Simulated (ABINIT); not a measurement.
# AgBr (Fm-3m): G0W0 in ABINIT against the wavefunction cutoff in GW, part 2 of 2

Aim: move the wavefunction cutoff in GW of a G0W0 run on AgBr (Fm-3m) over a wide range.

ABINIT 10.8.3; PBE and many-body steps on it, plane waves. Known limits of the many-body steps: not at the basis limit; d shell near the gap, gap tends to lie low; no spin-orbit coupling; coarse k mesh.

So far. Step 2 (Screening, 4×4×4 mesh, 89 bands, screening to 163.3 eV): Local fields lower ε∞ by 7 %. On a Γ-centred mesh this coarse the value itself is usually too large, while a short band sum pulls it down. Step 5 (18.5 Ha): The gap on the mesh goes from 0.67 eV to 1.44 eV, a correction of +0.76 eV.

The database entry behind the starting cell differs from later determinations by our own check (about 0.6 % short of the room-temperature cell), so it need not match the best structure at ambient conditions.

### 6. Screening, 4×4×4 mesh, 89 bands, screening to 163.3 eV

This step: RPA screening on PBE, plane waves, norm-conserving pseudopotentials.

Contents of run.abi:

```
acell 3*1.0 Angstrom
rprim 
  -0.000000000000 2.870150000000 2.870150000000
  2.870150000000 0.000000000000 2.870150000000
  2.870150000000 2.870150000000 0.000000000000
ntypat 2
znucl 47 35
natom 2
typat 1 2
xred 
  0.000000000000 0.000000000000 0.000000000000
  0.500000000000 0.500000000000 0.500000000000
pp_dirpath "pseudos"
pseudos "Ag.upf, Br.upf"
ecut 37
ngkpt 4 4 4
nshiftk 1
shiftk 0 0 0
kptopt 1
chksymbreak 0
istwfk *1
occopt 1
irdwfk 1
optdriver 3
nband 89
ecuteps 6
inclvkb 2
awtr 1
symchi 1
ecutwfn 27.8
indata_prefix "in"
outdata_prefix "out"
tmpdata_prefix "tmp"
```

Command:

```
$ OMP_NUM_THREADS=1 mpirun -n 8 abinit run.abi > log
```

The log of the run:

```text
.Version 10.8.3 of ABINIT. v10.8.2 released Aug 2026.

 Symmetries : space group Fm -3 m (#225); Bravais cF (face-center cubic)
[... echo of the input left out ...]
== DATASET  1 ==================================================================
-   mpi_nproc: 8, omp_nthreads: 1 (-1 if OMP is not activated)

--- !DatasetInfo
iteration_state: {dtset: 1, }
dimensions: {natom: 2, nkpt: 8, mband: 89, nsppol: 1, nspinor: 1, nspden: 1, mpw: 2252, }
cutoff_energies: {ecut:  27.8, pawecutdg:  -1.0, }
[...]
--------------------------------------------------------------------------------
[... chi0 elements left out ...]
 For q-point:  0.000010 0.000020 0.000030
  dielectric constant =   6.8210
  dielectric constant without local fields =   7.3662

  Average fulfillment of the sum rule on Im[epsilon] for q-point    1 :     61.85  [%]
[... wings left out ...]
  q-point number  2        q = ( 0.250000, 0.000000, 0.000000) [r.l.u.]
--------------------------------------------------------------------------------
[... chi0 elements left out ...]
  Average fulfillment of the sum rule on Im[epsilon] for q-point    2 :     76.42  [%]

 [... 6 further q-points ...]
```

Elapsed: 16 s, on 8 MPI ranks of AMD EPYC 7R43, shared host; peak memory 1.2 GiB.

This step gave:

```
ε∞ with local fields, on this mesh, along the program's q direction : 6.821
the same without local fields                                       : 7.366
plasma frequency                                                    : 27.53 eV
plane waves in the screening matrix                                 : 229
```

### 7. 27.8 Ha

This step: G0W0 on PBE, plane waves, norm-conserving pseudopotentials.

Edit run.abi of step 6 so:

```diff
@@ -23,8 +23,17 @@
 irdwfk 1
-optdriver 3
+optdriver 4
 nband 89
+gwcalctyp 0
+ecutsigx 27.8
+symsigma 1
+nkptgw 2
+kptgw 
+  0.5000000000 0.0000000000 0.0000000000
+  0.0000000000 0.0000000000 0.0000000000
+bdgw 
+  12 15
+  11 17
 ecuteps 6
-inclvkb 2
-awtr 1
-symchi 1
+irdscr 1
+ppmodel 1
 ecutwfn 27.8
```

The log of the run:

```text
.Version 10.8.3 of ABINIT. v10.8.2 released Aug 2026.

 Symmetries : space group Fm -3 m (#225); Bravais cF (face-center cubic)
[... echo of the input left out ...]
== DATASET  1 ==================================================================
-   mpi_nproc: 8, omp_nthreads: 1 (-1 if OMP is not activated)

--- !DatasetInfo
iteration_state: {dtset: 1, }
dimensions: {natom: 2, nkpt: 8, mband: 89, nsppol: 1, nspinor: 1, nspden: 1, mpw: 2252, }
cutoff_energies: {ecut:  27.8, pawecutdg:  -1.0, }
[...]
Band     E0 <VxcDFT>   SigX SigC(E0)      Z dSigC/dE  Sig(E)    E-E0       E
[...]
16  14.829 -11.432  -6.543  -4.234   0.817  -0.224 -10.897   0.535  15.363
       17  14.829 -11.432  -6.543  -4.234   0.817  -0.224 -10.897   0.535  15.363

== END DATASET(S) ==============================================================
================================================================================

 -outvars: echo values of variables after computation  --------
           etotal      0.0000000000E+00
            nband          89
             nkpt           8
          spgroup         225
 [... the other variables as echoed above ...]

 Calculation completed.
```

Wall time 8 s (8 MPI ranks); peak memory 1.2 GiB.

Numbers from this step:

- G0W0 gap on the points computed: 1.559 eV
- starting gap on the mesh: 0.6721 eV
- k of the valence top: 0.5, 0, 0
- k of the conduction bottom: 0, 0, 0
- least direct G0W0 gap on the computed points: 3.716 eV

Against the run before, the gap moves by +0.123 eV.

### 8. Screening, 4×4×4 mesh, 89 bands, screening to 163.3 eV

This step: RPA screening on PBE, plane waves, norm-conserving pseudopotentials.

Edit run.abi of step 7 so:

```diff
@@ -23,18 +23,8 @@
 irdwfk 1
-optdriver 4
+optdriver 3
 nband 89
-gwcalctyp 0
-ecutsigx 27.8
-symsigma 1
-nkptgw 2
-kptgw 
-  0.5000000000 0.0000000000 0.0000000000
-  0.0000000000 0.0000000000 0.0000000000
-bdgw 
-  12 15
-  11 17
 ecuteps 6
-irdscr 1
-ppmodel 1
-ecutwfn 27.8
+inclvkb 2
+awtr 1
+symchi 1
 indata_prefix "in"
```

The log of the run:

```text
.Version 10.8.3 of ABINIT. v10.8.2 released Aug 2026.

 Symmetries : space group Fm -3 m (#225); Bravais cF (face-center cubic)
[... echo of the input left out ...]
== DATASET  1 ==================================================================
-   mpi_nproc: 8, omp_nthreads: 1 (-1 if OMP is not activated)

--- !DatasetInfo
iteration_state: {dtset: 1, }
dimensions: {natom: 2, nkpt: 8, mband: 89, nsppol: 1, nspinor: 1, nspden: 1, mpw: 3479, }
cutoff_energies: {ecut:  37.0, pawecutdg:  -1.0, }
[...]
--------------------------------------------------------------------------------
[... chi0 elements left out ...]
 For q-point:  0.000010 0.000020 0.000030
  dielectric constant =   6.8178
  dielectric constant without local fields =   7.3628

  Average fulfillment of the sum rule on Im[epsilon] for q-point    1 :     61.86  [%]
[... wings left out ...]
  q-point number  2        q = ( 0.250000, 0.000000, 0.000000) [r.l.u.]
--------------------------------------------------------------------------------
[... chi0 elements left out ...]
  Average fulfillment of the sum rule on Im[epsilon] for q-point    2 :     76.42  [%]

 [... 6 further q-points ...]
```

Run time: 18 s. Hardware: 8 MPI ranks; peak memory 1.4 GiB.

This step gave:

* ε∞ with local fields, on this mesh, along the program's q direction: 6.818
* the same without local fields: 7.363
* plasma frequency: 27.53 eV
* plane waves in the screening matrix: 229

### 9. 37 Ha

This step: G0W0 on PBE, plane waves, norm-conserving pseudopotentials.

Edit run.abi of step 8 so:

```diff
@@ -23,8 +23,17 @@
 irdwfk 1
-optdriver 3
+optdriver 4
 nband 89
+gwcalctyp 0
+ecutsigx 37
+symsigma 1
+nkptgw 2
+kptgw 
+  0.5000000000 0.0000000000 0.0000000000
+  0.0000000000 0.0000000000 0.0000000000
+bdgw 
+  12 15
+  11 17
 ecuteps 6
-inclvkb 2
-awtr 1
-symchi 1
+irdscr 1
+ppmodel 1
 indata_prefix "in"
```

The log of the run:

```text
.Version 10.8.3 of ABINIT. v10.8.2 released Aug 2026.

 Symmetries : space group Fm -3 m (#225); Bravais cF (face-center cubic)
[... echo of the input left out ...]
== DATASET  1 ==================================================================
-   mpi_nproc: 8, omp_nthreads: 1 (-1 if OMP is not activated)

--- !DatasetInfo
iteration_state: {dtset: 1, }
dimensions: {natom: 2, nkpt: 8, mband: 89, nsppol: 1, nspinor: 1, nspden: 1, mpw: 3479, }
cutoff_energies: {ecut:  37.0, pawecutdg:  -1.0, }
[...]
Band     E0 <VxcDFT>   SigX SigC(E0)      Z dSigC/dE  Sig(E)    E-E0       E
[...]
16  14.829 -11.431  -6.553  -4.234   0.817  -0.224 -10.905   0.525  15.354
       17  14.829 -11.431  -6.553  -4.234   0.817  -0.224 -10.905   0.525  15.354

== END DATASET(S) ==============================================================
================================================================================

 -outvars: echo values of variables after computation  --------
           etotal      0.0000000000E+00
            nband          89
             nkpt           8
          spgroup         225
 [... the other variables as echoed above ...]

 Calculation completed.
```

Run time: 6.8 s. Hardware: 8 MPI ranks; peak memory 1.5 GiB; 52 s of CPU time.

Numbers from this step:

```
G0W0 gap on the points computed              : 1.581 eV
starting gap on the mesh                     : 0.6721 eV
k of the valence top                         : 0.5, 0, 0
k of the conduction bottom                   : 0, 0, 0
least direct G0W0 gap on the computed points : 3.717 eV
```

Against the run before, the gap moves by +0.022 eV.

### 10. Side by side

Times are wall times on 8 MPI ranks of AMD EPYC 7R43, shared host, good to a factor of about two. A run's time includes the screening step that it read.

```tsv
run	mesh	bands	screening cutoff (eV)	DFT gap (eV)	gap on the mesh (eV)	direct (eV)	ε∞ used	time
11.1 Ha	4×4×4	89	163.3	0.672	0.924	3.715	6.87	15 s
18.5 Ha	4×4×4	89	163.3	0.672	1.436	3.716	6.85	20 s
27.8 Ha	4×4×4	89	163.3	0.672	1.559	3.716	6.82	24 s
37 Ha	4×4×4	89	163.3	0.672	1.581	3.717	6.82	25 s
```

### 11. What came out

```yaml
11p1_ha: 0.924 eV
18p5_ha: 1.436 eV
27p8_ha: 1.559 eV
37_ha: 1.581 eV
known_limits: not at the basis limit; d shell near the gap, gap tends to lie low; no spin-orbit coupling; coarse k mesh
```

**Reading.** The setting moved: wavefunction cutoff in GW. From 11.1 Ha to 37 Ha the gap moves by +0.66 eV. The last step still moves it by +0.022 eV. Bands and screening cutoff are coupled, so a series along one setting does not show full convergence. The exchange cutoff follows the wavefunction cutoff here. Bands and cutoff are finite, so the gap is not at the basis limit. The miss can reach some tenths of an eV and take either sign; the mesh is an error of its own. In the G0W0 runs levels were corrected at 2 k points alone, so a gap called «on the mesh» is the least over those, and an edge elsewhere would be missed. The 4×4×4 mesh is coarse for this cell, which bears on the long-range parts of exchange and screening. A d shell, filled or nearly so, lies near the gap. One-shot GW converges very slowly in bands there, not always from below, and on a semilocal start the gap tends to come out low; starts rich in exact exchange can overshoot instead. The many-body steps are scalar-relativistic: spin-orbit coupling is not in them.

[Paths, hosts, dates, memory and timing lines, banners, echoed tables and standing remarks are left out of the program output.]

[Logs are printed without paths, hosts, clocks, repeated set-up lines and the standing remarks that a program may print on its own settings, such as how far it seeks lower states.]

[Runs of the session that timed out or met a known fault of the program may be left out.]

[Hosts, paths, dates, database ids (printed as entryN), source tags and the programs' standing remarks are cut or masked in the printed files.]

[G0W0 gaps are taken among the corrected bands and points alone; a level outside them can change the order at an edge.]

[Where the unnamed code stands beside ABINIT at settings called matched, ABINIT's density can come from a denser mesh and the files from another edition; pairs whose starting gaps differed by over 0.03 eV were left out, so agreement reads better than it is.]
